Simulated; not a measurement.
# V_Si (Si site 1) in SiC (P6_3mc), charge −1, part 2 of 3

How does the lattice of SiC (P6_3mc) respond to V_Si (Si site 1) at charge −1, and which states lie at the filling edge? The model is a cell of 96 host atoms with 1 Si taken out.

Plane-wave PAW DFT, r2SCAN; relaxation and single points of a defect supercell at fixed charge in a uniform background.

So far: The structure; Geometry, r2SCAN.

### Step 3. Single point

Level of this step: plane-wave PAW DFT, r2SCAN; single point of a charged defect supercell on the structure relaxed with r2SCAN.

This run also reports how far each state near the gap is spread, and the spin density at the nuclei.

The input, qm1_M3.point/input.yaml:

```yaml
crystal:
  checkpoint: "../qm1_M3.relax_smeared.run"
  host: checkpoint
total_charge: -1
basis:
  ecutwfc: 500
  xc_grid: 2
hamiltonian:
  xc: r2scan
kpoints:
  mp_grid: { grid: [1, 1, 1] }
magnetization:
  spin_polarized: true
  initial_magnetization: 3
  spin_locking: { lock_magnetization: hard }
scf:
  occupations: { method: fermi_dirac, width: 0.01 }
  max_iter: 80
output:
  forces: true
  eigenvalues: true
  charged_corrections:
    epsilon: [7.09, 7.09, 7.4]
    static_epsilon: [10.4, 10.4, 11.11]
    defect_position: [0.5, 0.5, 0.499848]
  eigenstates: { localisation: true }
  populations: true
  efg: {}
  band_densities: [{ bands: [v1, v1] }, { bands: [c1, c1] }]
  write_density: true
  write_potential: true
  volumetric_format: npy
  elf: true
checkpoint:
  read: "../qm1_M3.relax_smeared.run"
  write: "../qm1_M3.point.run"
  compress: false
  write_wavefunctions: false
  write_every: 100000
```

Started as:

```bash
> dft run input.yaml --threads 4 --pin off --max-ram 9420MiB --backend cpu --events-out ev --progress --plain --runs-dir out
```

Numbers of over 12 decimals in the logs are rounded to 6 here.

Output:

```text
[...]
Warning: the atoms were moved onto the symmetric positions of the space group found under crystal.symmetry.tolerance 1.0e-5 (fractional; [...]
[...]
Warning: checkpoint.read: the run can stay near the saved state's solution: 35 site(s) moved relative to the saved geometry (max |Δs| = 4.579e-6 fractional); [...]
crystal.checkpoint: the structure is that of <dir>, a `relax` run, at its step 5: its result, under r2scan at a charge of -1 e; 95 atoms read, 0 with a starting moment; crystal.structure_sha256 for this input is
[...]
Crystal: 95 atoms, lattice volume = 991.846 Å³
Basis set: ecut = 500 eV, 25243 PW (Γ), exchange–correlation on 160×160×150 points (8 copies of the dense FFT grid, shifted against one another)
Bands: 287, of which v1, the nominal top of the filled ones, is band 191 counted from 1 (190 counted from 0)
Symmetry: 6 space group operations
[...]
k-points: 1
[...]
Starting moments: Σ|m| = 3 μB on 95 of 95 sites; this step starts from the density that it was given
[...]
SCF iter   1: F=—  HF=-42126.719534 eV  |F-HF|=—  |Δ(HF+E_count)|=         —  Δρ=1.47e-6 (↑1.43e-6 ↓1.47e-6)  dr2=2.92e-8  dr2_τ=1.69e-8  dr2_m=1.11e-8  M=3.000 μB ∫|m|=3.423 μB  β_m=1.20  ethr=1.31e-7  ⟨swp⟩=6.0  Hψ=4983  notcnv=0
eigensolver tolerance schedule: the retry pair's looser diagonalisation over-reported the residual by 17068.70 of it (diagonalisation noise at 2.57 of the residual, at the tolerance the schedule requests for it); [...]
[...]
SCF iter   2: F=—  HF=-42126.719746 eV  |F-HF|=—  |Δ(HF+E_count)|=   2.12e-4  Δρ=7.64e-7 (↑7.39e-7 ↓7.64e-7)  dr2=1.88e-8  dr2_τ=9.37e-11  dr2_m=4.65e-10  M=3.000 μB ∫|m|=3.423 μB  β_m=1.20  ethr=7.66e-12  ⟨swp⟩=9.5  Hψ=4356  notcnv=0  κ⁻¹=1.0e0(r=1)
SCF iter   3: F=-42126.719746 eV  HF=-42126.719746 eV  |F-HF|=1.67e-9  |Δ(HF+E_count)|=   2.99e-9  Δρ=5.55e-7 (↑5.45e-7 ↓5.55e-7)  dr2=1.12e-8  dr2_τ=3.77e-11  dr2_m=1.98e-11  M=3.000 μB ∫|m|=3.423 μB  ethr=4.94e-12  ⟨swp⟩=5.5  Hψ=2638  notcnv=0
SCF 1 converged in 3 iterations: F = -42126.719746 eV  dr2 = 1.12e-8
[...]
this state was not tested for a lower state beside it, because the mixer in use, unlike msr1, does not test its closes by its own steps (another_mixer; see scf.mixing.algorithm and scf.lower_state_search)
SCF converged after 3 iterations
Magnetization: 3.0000 μB (192.0000 up, 189.0000 down)
Absolute magnetization: 3.4286 μB (∫|ρ↑−ρ↓|, with the PAW one-centre terms)
[...]
Per-site moments (μB) at R_I (Å): [(0.000903723, 0.776027), (-0.0017646, 0.754794), (-0.0017646, 0.754794), [... 92 left out ...]
Free energy (F): -42126.719746 eV
[...]
Internal energy: -42126.719746 eV  (E = F + TS)
E sigma→0 (E₀):  -42126.719746 eV
Fermi energy:    10.232120 (↑ 10.640214, ↓ 10.165270) eV
[...]
--- Forces (eV/Å), atoms counted from 1 ---
  atom   1  Si     0.00000000     0.00057670     0.00010975
  atom   2  Si     0.00068990    -0.00091399     0.00054529
  atom   3  Si    -0.00068990    -0.00091399     0.00054529
  [... 5 atoms left out ...]
  atom   9  Si    -0.00000000    -0.00154058     0.00005172
  [... 17 atoms left out ...]
  atom  27  Si    -0.00044658     0.00105447     0.00054529
  [... 17 atoms left out ...]
  atom  45  C      0.00001062     0.00000613     0.00026127
  [... 4 atoms left out ...]
  atom  50  Si     0.00044658     0.00105447     0.00054529
  [... 16 atoms left out ...]
  atom  67  C     -0.00001062     0.00000613     0.00026127
  [... 5 atoms left out ...]
  atom  73  Si    -0.00113649    -0.00014048     0.00054529
  [... 13 atoms left out ...]
  atom  87  C     -0.00000000     0.00000000    -0.00024080
  [... 3 atoms left out ...]
  atom  91  C     -0.00000000    -0.00001226     0.00026127
  [... 4 atoms left out ...]
  max |Σ_I F_I| component: 3.10e-3 eV/Å
--- PAW observables at the nuclei: V_zz in 10²¹ V/m², potentials from the cell's mean, atoms counted from 1 ---
  [... 2 lines on atoms farther from the defect left out ...]
  atom   2  Si V_zz =    -1.832510   η = 0.2122   by run symmetry: allowed
            electrostatic potential = -1361.572299 V   contact ρ = 12785.303092 e/Å³   contact ρ_s (e/Å³): all electrons -0.194959, valence -0.181641
  atom   3  Si V_zz =    -1.832510   η = 0.2122   by run symmetry: allowed
[...]
atom   9  Si V_zz =    -1.804066   η = 0.4528   by run symmetry: allowed
[...]
atom  27  Si V_zz =    -1.832510   η = 0.2122   by run symmetry: allowed
[...]
atom  45  C  V_zz =    +2.511545   η = 0.1671   by run symmetry: allowed
[...]
atom  50  Si V_zz =    -1.832510   η = 0.2122   by run symmetry: allowed
[...]
atom  67  C  V_zz =    +2.511545   η = 0.1671   by run symmetry: allowed
[...]
atom  73  Si V_zz =    -1.832510   η = 0.2122   by run symmetry: allowed
[...]
atom  87  C  V_zz =    +2.417859   η = 0.0000   by run symmetry: allowed
[...]
atom  91  C  V_zz =    +2.511545   η = 0.1671   by run symmetry: allowed
[...]
F Makov-Payne    = n/a  (the rows are of the electrons' constant alone; dft place-levels tells what screens the charge)
[...]
--- Band table (eV) ---
[...]
--- Löwdin populations: 95 sites ---
  site symbol       q [e]    m [muB]
     0     Si      2.8843     0.0001
     1     Si      2.8757    -0.0220
     2     Si      2.8757    -0.0220
  [... 5 atoms left out ...]
     8     Si      2.8875    -0.0205
  [... 17 atoms left out ...]
    26     Si      2.8757    -0.0220
  [... 17 atoms left out ...]
    44      C      4.8774     0.6629
  [... 4 atoms left out ...]
    49     Si      2.8757    -0.0220
  [... 16 atoms left out ...]
    66      C      4.8774     0.6629
  [... 5 atoms left out ...]
    72     Si      2.8757    -0.0220
  [... 13 atoms left out ...]
    86      C      4.8849     0.6440
  [... 3 atoms left out ...]
    90      C      4.8774     0.6629
  [... 4 atoms left out ...]
  spilling = 0.010706 (of n_electrons = 381.000000)
--- Band densities, each state counted as filled ---
  window                                       electrons  max residual (eV)  cut levels
  bands: [v1, v1]                    1.000000 + 1.000000             3.5e-5           2
  bands: [c1, c1]                    1.000000 + 1.000000             5.8e-5           1
```

Elapsed: 45 s, on 4 threads of Arm Neoverse V1, shared host; peak memory 2.4 GiB; 2.9 min of CPU time.

From eigenstates.tsv, first k-point; energies on the run's zero. The participation number counts the atoms that a state is spread over, of 95; bands count from 0.

| spin | band | energy (eV) | occupation | participation | largest share on | share |
| --- | --- | --- | --- | --- | --- | --- |
| down | 183 | 8.547 | 1.00 | 53.7 | C87 | 0.04 |
| down | 184 | 8.547 | 1.00 | 53.7 | C87 | 0.04 |
| down | 185 | 9.067 | 1.00 | 69.6 | C13 | 0.02 |
| down | 186 | 9.153 | 1.00 | 68.6 | C70 | 0.02 |
| down | 187 | 9.153 | 1.00 | 68.6 | C95 | 0.02 |
| down | 188 | 9.316 | 1.00 | 13.4 | C87 | 0.13 |
| down | 189 | 11.022 | 0.00 | 5.7 | C45 | 0.38 |
| down | 190 | 11.022 | 0.00 | 5.7 | C91 | 0.29 |
| down | 191 | 11.047 | 0.00 | 5.0 | C87 | 0.43 |
| down | 192 | 11.844 | 0.00 | 76.0 | Si53 | 0.02 |
| down | 193 | 11.844 | 0.00 | 76.0 | Si29 | 0.02 |
| up | 186 | 8.898 | 1.00 | 29.0 | C87 | 0.15 |
| up | 187 | 9.008 | 1.00 | 39.8 | C67 | 0.10 |
| up | 188 | 9.008 | 1.00 | 39.8 | C91 | 0.08 |
| up | 189 | 9.425 | 1.00 | 9.6 | C87 | 0.30 |
| up | 190 | 9.441 | 1.00 | 12.1 | C45 | 0.23 |
| up | 191 | 9.441 | 1.00 | 12.1 | C67 | 0.23 |
| up | 192 | 11.838 | 0.00 | 74.6 | Si28 | 0.02 |
| up | 193 | 11.838 | 0.00 | 74.6 | Si4 | 0.02 |
| up | 194 | 11.958 | 0.00 | 84.5 | Si7 | 0.02 |
| up | 195 | 12.077 | 0.00 | 72.3 | Si7 | 0.03 |
| up | 196 | 12.077 | 0.00 | 72.3 | Si8 | 0.03 |

Under r2SCAN at the zone centre alone, the highest filled state is spin up, spread over 12 of 95 atoms, and the lowest empty one, 1.58 eV above it, is spin down, spread over 6 of 95 atoms.

Löwdin populations of the atoms near the centre, and their excess over far atoms of the same element, which can also hold differences between inequivalent host sites (the log counts sites from 0):

| atom | distance from the centre (Å) | electrons | excess |
| --- | --- | --- | --- |
| C87 | 2.06 | 4.885 | -0.150 |
| C45 | 2.06 | 4.877 | -0.158 |
| C67 | 2.06 | 4.877 | -0.158 |
| C91 | 2.07 | 4.877 | -0.158 |
| Si2 | 3.07 | 2.876 | -0.017 |
| Si3 | 3.07 | 2.876 | -0.017 |
| Si27 | 3.07 | 2.876 | -0.017 |
| Si50 | 3.07 | 2.876 | -0.017 |

The largest moments in the atoms' spheres: C67 0.35, C91 0.35, C45 0.35, C87 0.35, C21 0.03, C43 0.03 μB.

Isotropic hyperfine couplings from the contact spin densities (Fermi contact term with core polarisation, no dipolar part), the largest:

| atom | isotope | distance from the centre (Å) | contact spin density (e/Å³) | A (MHz) |
| --- | --- | --- | --- | --- |
| C87 | 13C | 2.06 | 0.914 | 50.7 |
| C45 | 13C | 2.06 | 0.858 | 47.7 |
| C67 | 13C | 2.06 | 0.858 | 47.7 |
| C91 | 13C | 2.07 | 0.858 | 47.7 |
| Si30 | 29Si | 3.08 | -0.213 | 9.3 |
| Si52 | 29Si | 3.08 | -0.213 | 9.3 |
| Si76 | 29Si | 3.08 | -0.213 | 9.3 |
| Si2 | 29Si | 3.07 | -0.195 | 8.6 |
| Si3 | 29Si | 3.07 | -0.195 | 8.6 |
| Si27 | 29Si | 3.07 | -0.195 | 8.6 |

Spin density in the ac plane at fractional y = 0.500, through the centre, with atoms of Si and C within 0.45 Å of it.

Ten even steps from '0' (-0.01 e/Å³) to '9' (0.60 e/Å³), each cell a mean:
```
000000000000000000000000000000
000000000000000000000000000000
000000000000000000000000000000
000000000000000000000000000000
000000000000001110000000000000
000000000000014520000000000000
000000000000002510000000000000
000000000000016930000000000000
000000000000014631000000000000
000000000000001110000000000000
000000000000000000000000000000
000000000021000000000000000000
000000011175200000000000000000
000000136586200000000000000000
000000024212100000000000000000
000000011000000000000000000000
000000000000000000000000000000
000000000000000000000000000000
000000000000000000000000000000
000000000000000000000000000000
000000000000000000000000000000
000000000000000000000000000000
000000000000000000000000000000
000000000000000000000000000000
```
Columns run along a (10.7 Å), rows up along c (10.1 Å). Atoms in or near the plane, at fractional coordinates: Si at (0.00, 0.50), Si at (0.33, 0.25), Si at (0.17, 0.75), Si at (0.00, 0.00), C at (0.00, 0.19), C at (0.00, 0.69), C at (0.32, 0.43), C at (0.17, 0.94), Si at (0.83, 0.25), Si at (0.67, 0.75), Si at (0.50, 0.00), C at (0.50, 0.19), C at (0.50, 0.70), C at (0.83, 0.44) and more.

Electrostatic potential energy in the ac plane at fractional y = 0.500, through the centre, with atoms of Si and C within 0.45 Å of it. With pseudopotentials it is smooth inside the atoms' cores, unlike the true potential.

Ten even steps from '_' (-57 eV) to '@' (15 eV), each cell a mean:
```
__--**##--..++%%@@@@@@@@%%++..__--**##--..==%%@@@@@@@@%%++..
++**%%**..__--%%@@@@@@@@@@##++++**%%**..__--%%@@@@@@@@@@##**
%%%%@@%%++==##@@@@@@@@@@@@@@%%%%%%@@%%**==##@@@@@@@@@@@@@@%%
@@@@@@%%####%%%%@@@@@@@@@@@@@@@@@@@@%%####%%@@@@@@@@@@@@@@@@
@@@@%%**==--++##%%@@@@@@@@@@@@@@@@%%**==--++##@@@@@@@@@@@@@@
##%%%%==..__::**%%@@@@@@@@%%**++####==..__::**%%@@@@@@@@@@%%
..++##++..__::**%%@@@@@@@@**..__--##++..__--**%%@@@@@@@@##--
__--####**++**%%@@@@@@@@@@##::__==%%##**++**%%@@@@@@@@@@**..
==##%%@@%%%%%%@@@@@@@@@@@@@@%%##%%@@@@%%%%%%@@@@@@@@@@@@%%++
##%%%%@@@@@@@@@@@@@@@@@@@@@@@@@@@@@@@@@@@@@@@@@@@@@@@@@@%%##
--++##%%@@@@@@@@@@@@@@@@@@@@@@@@@@@@@@@@@@@@@@@@@@@@@@%%**==
__::**%%@@@@@@@@%%%%%%@@@@@@@@@@@@@@@@@@@@@@@@@@%%##%%%%==..
..--**%%@@@@@@%%**::--##@@@@@@@@@@@@@@@@@@@@@@##--..++##++..
++**%%@@@@@@@@%%--____**@@@@@@@@@@@@@@@@@@@@@@##..__--####**
%%%%@@@@@@@@@@@@**--==%%@@@@@@@@@@@@@@@@@@@@@@%%++==##%%@@%%
@@@@@@@@@@@@@@@@%%####%%@@@@@@@@@@@@@@@@@@@@@@%%%%##%%@@@@@@
@@@@@@@@@@@@@@%%**----++##@@@@@@@@@@@@@@@@@@%%**----++##@@@@
##%%@@@@@@@@@@%%==____::**%%%%##%%@@@@@@@@@@%%==____::**%%%%
..++%%@@@@@@@@%%++....--**##--..++%%@@@@@@@@%%++....--**##--
__--%%@@@@@@@@@@##**++**%%**..__--%%@@@@@@@@@@##**++**%%**..
==##@@@@@@@@@@@@@@%%%%%%@@%%++==##@@@@@@@@@@@@@@%%%%%%@@%%++
##%%@@@@@@@@@@@@@@@@@@@@@@%%####%%@@@@@@@@@@@@@@@@@@@@@@%%##
--++##@@@@@@@@@@@@@@@@@@%%**==--++##@@@@@@@@@@@@@@@@@@%%**==
__::**%%%%##%%@@@@@@@@@@%%==____::**%%%%##%%@@@@@@@@@@%%==__
```
Columns run along a (10.7 Å; values clipped at the 3rd and 97th percentile), rows up along c (10.1 Å). Atoms in or near the plane, at fractional coordinates: Si at (0.00, 0.50), Si at (0.33, 0.25), Si at (0.17, 0.75), Si at (0.00, 0.00), C at (0.00, 0.19), C at (0.00, 0.69), C at (0.32, 0.43), C at (0.17, 0.94), Si at (0.83, 0.25), Si at (0.67, 0.75), Si at (0.50, 0.00), C at (0.50, 0.19), C at (0.50, 0.70), C at (0.83, 0.44) and more.

Valence density in the ac plane at fractional y = 0.500, through the centre, with atoms of Si and C within 0.45 Å of it. It is the smooth field of the valence electrons, not physical close to the nuclei.

Ten even steps from '0' (0.0 e/Å³) to '9' (1.8 e/Å³), each cell a mean:
```
024689731000110024689731000110
123699731000011123699831000011
011478520000000011368520000000
001244310000000001244310000000
111122110000011111222110000001
433200010000135554200010000123
975310110000259996310111000248
985211110000148874211110000259
863100000000013321100000000137
431000000000000000000000000024
211000000000000000000000111112
001000012321000000000012343320
011100126873100000000025888531
111000137995100000000015998521
000000025884100000000013785310
000000013553100000000002443100
110000011221111100000001222111
431000011001233431000011001234
873100011002468873100011002468
973100001112369973100001112369
852000000001147852000000001147
531000000000124431000000000124
221111000000012221111100000012
012334310000110012334320000110
```
Columns run along a (10.7 Å), rows up along c (10.1 Å). Atoms in or near the plane, at fractional coordinates: Si at (0.00, 0.50), Si at (0.33, 0.25), Si at (0.17, 0.75), Si at (0.00, 0.00), C at (0.00, 0.19), C at (0.00, 0.69), C at (0.32, 0.43), C at (0.17, 0.94), Si at (0.83, 0.25), Si at (0.67, 0.75), Si at (0.50, 0.00), C at (0.50, 0.19), C at (0.50, 0.70), C at (0.83, 0.44) and more.

[end of part 2 of 3]

[Logs are printed without paths, hosts, clocks, repeated set-up lines and the standing remarks that a program may print on its own settings, such as how far it seeks lower states.]

[Hosts, paths, dates, database ids (printed as entryN), source tags and the programs' standing remarks are cut or masked in the printed files.]

[A defect's name tells the site on which it was built; relaxed atoms can leave that site.]

[For some hosts the program warned that the k-mesh of the response run may be too coarse for force constants and the static dielectric constant; such warnings are not shown here.]
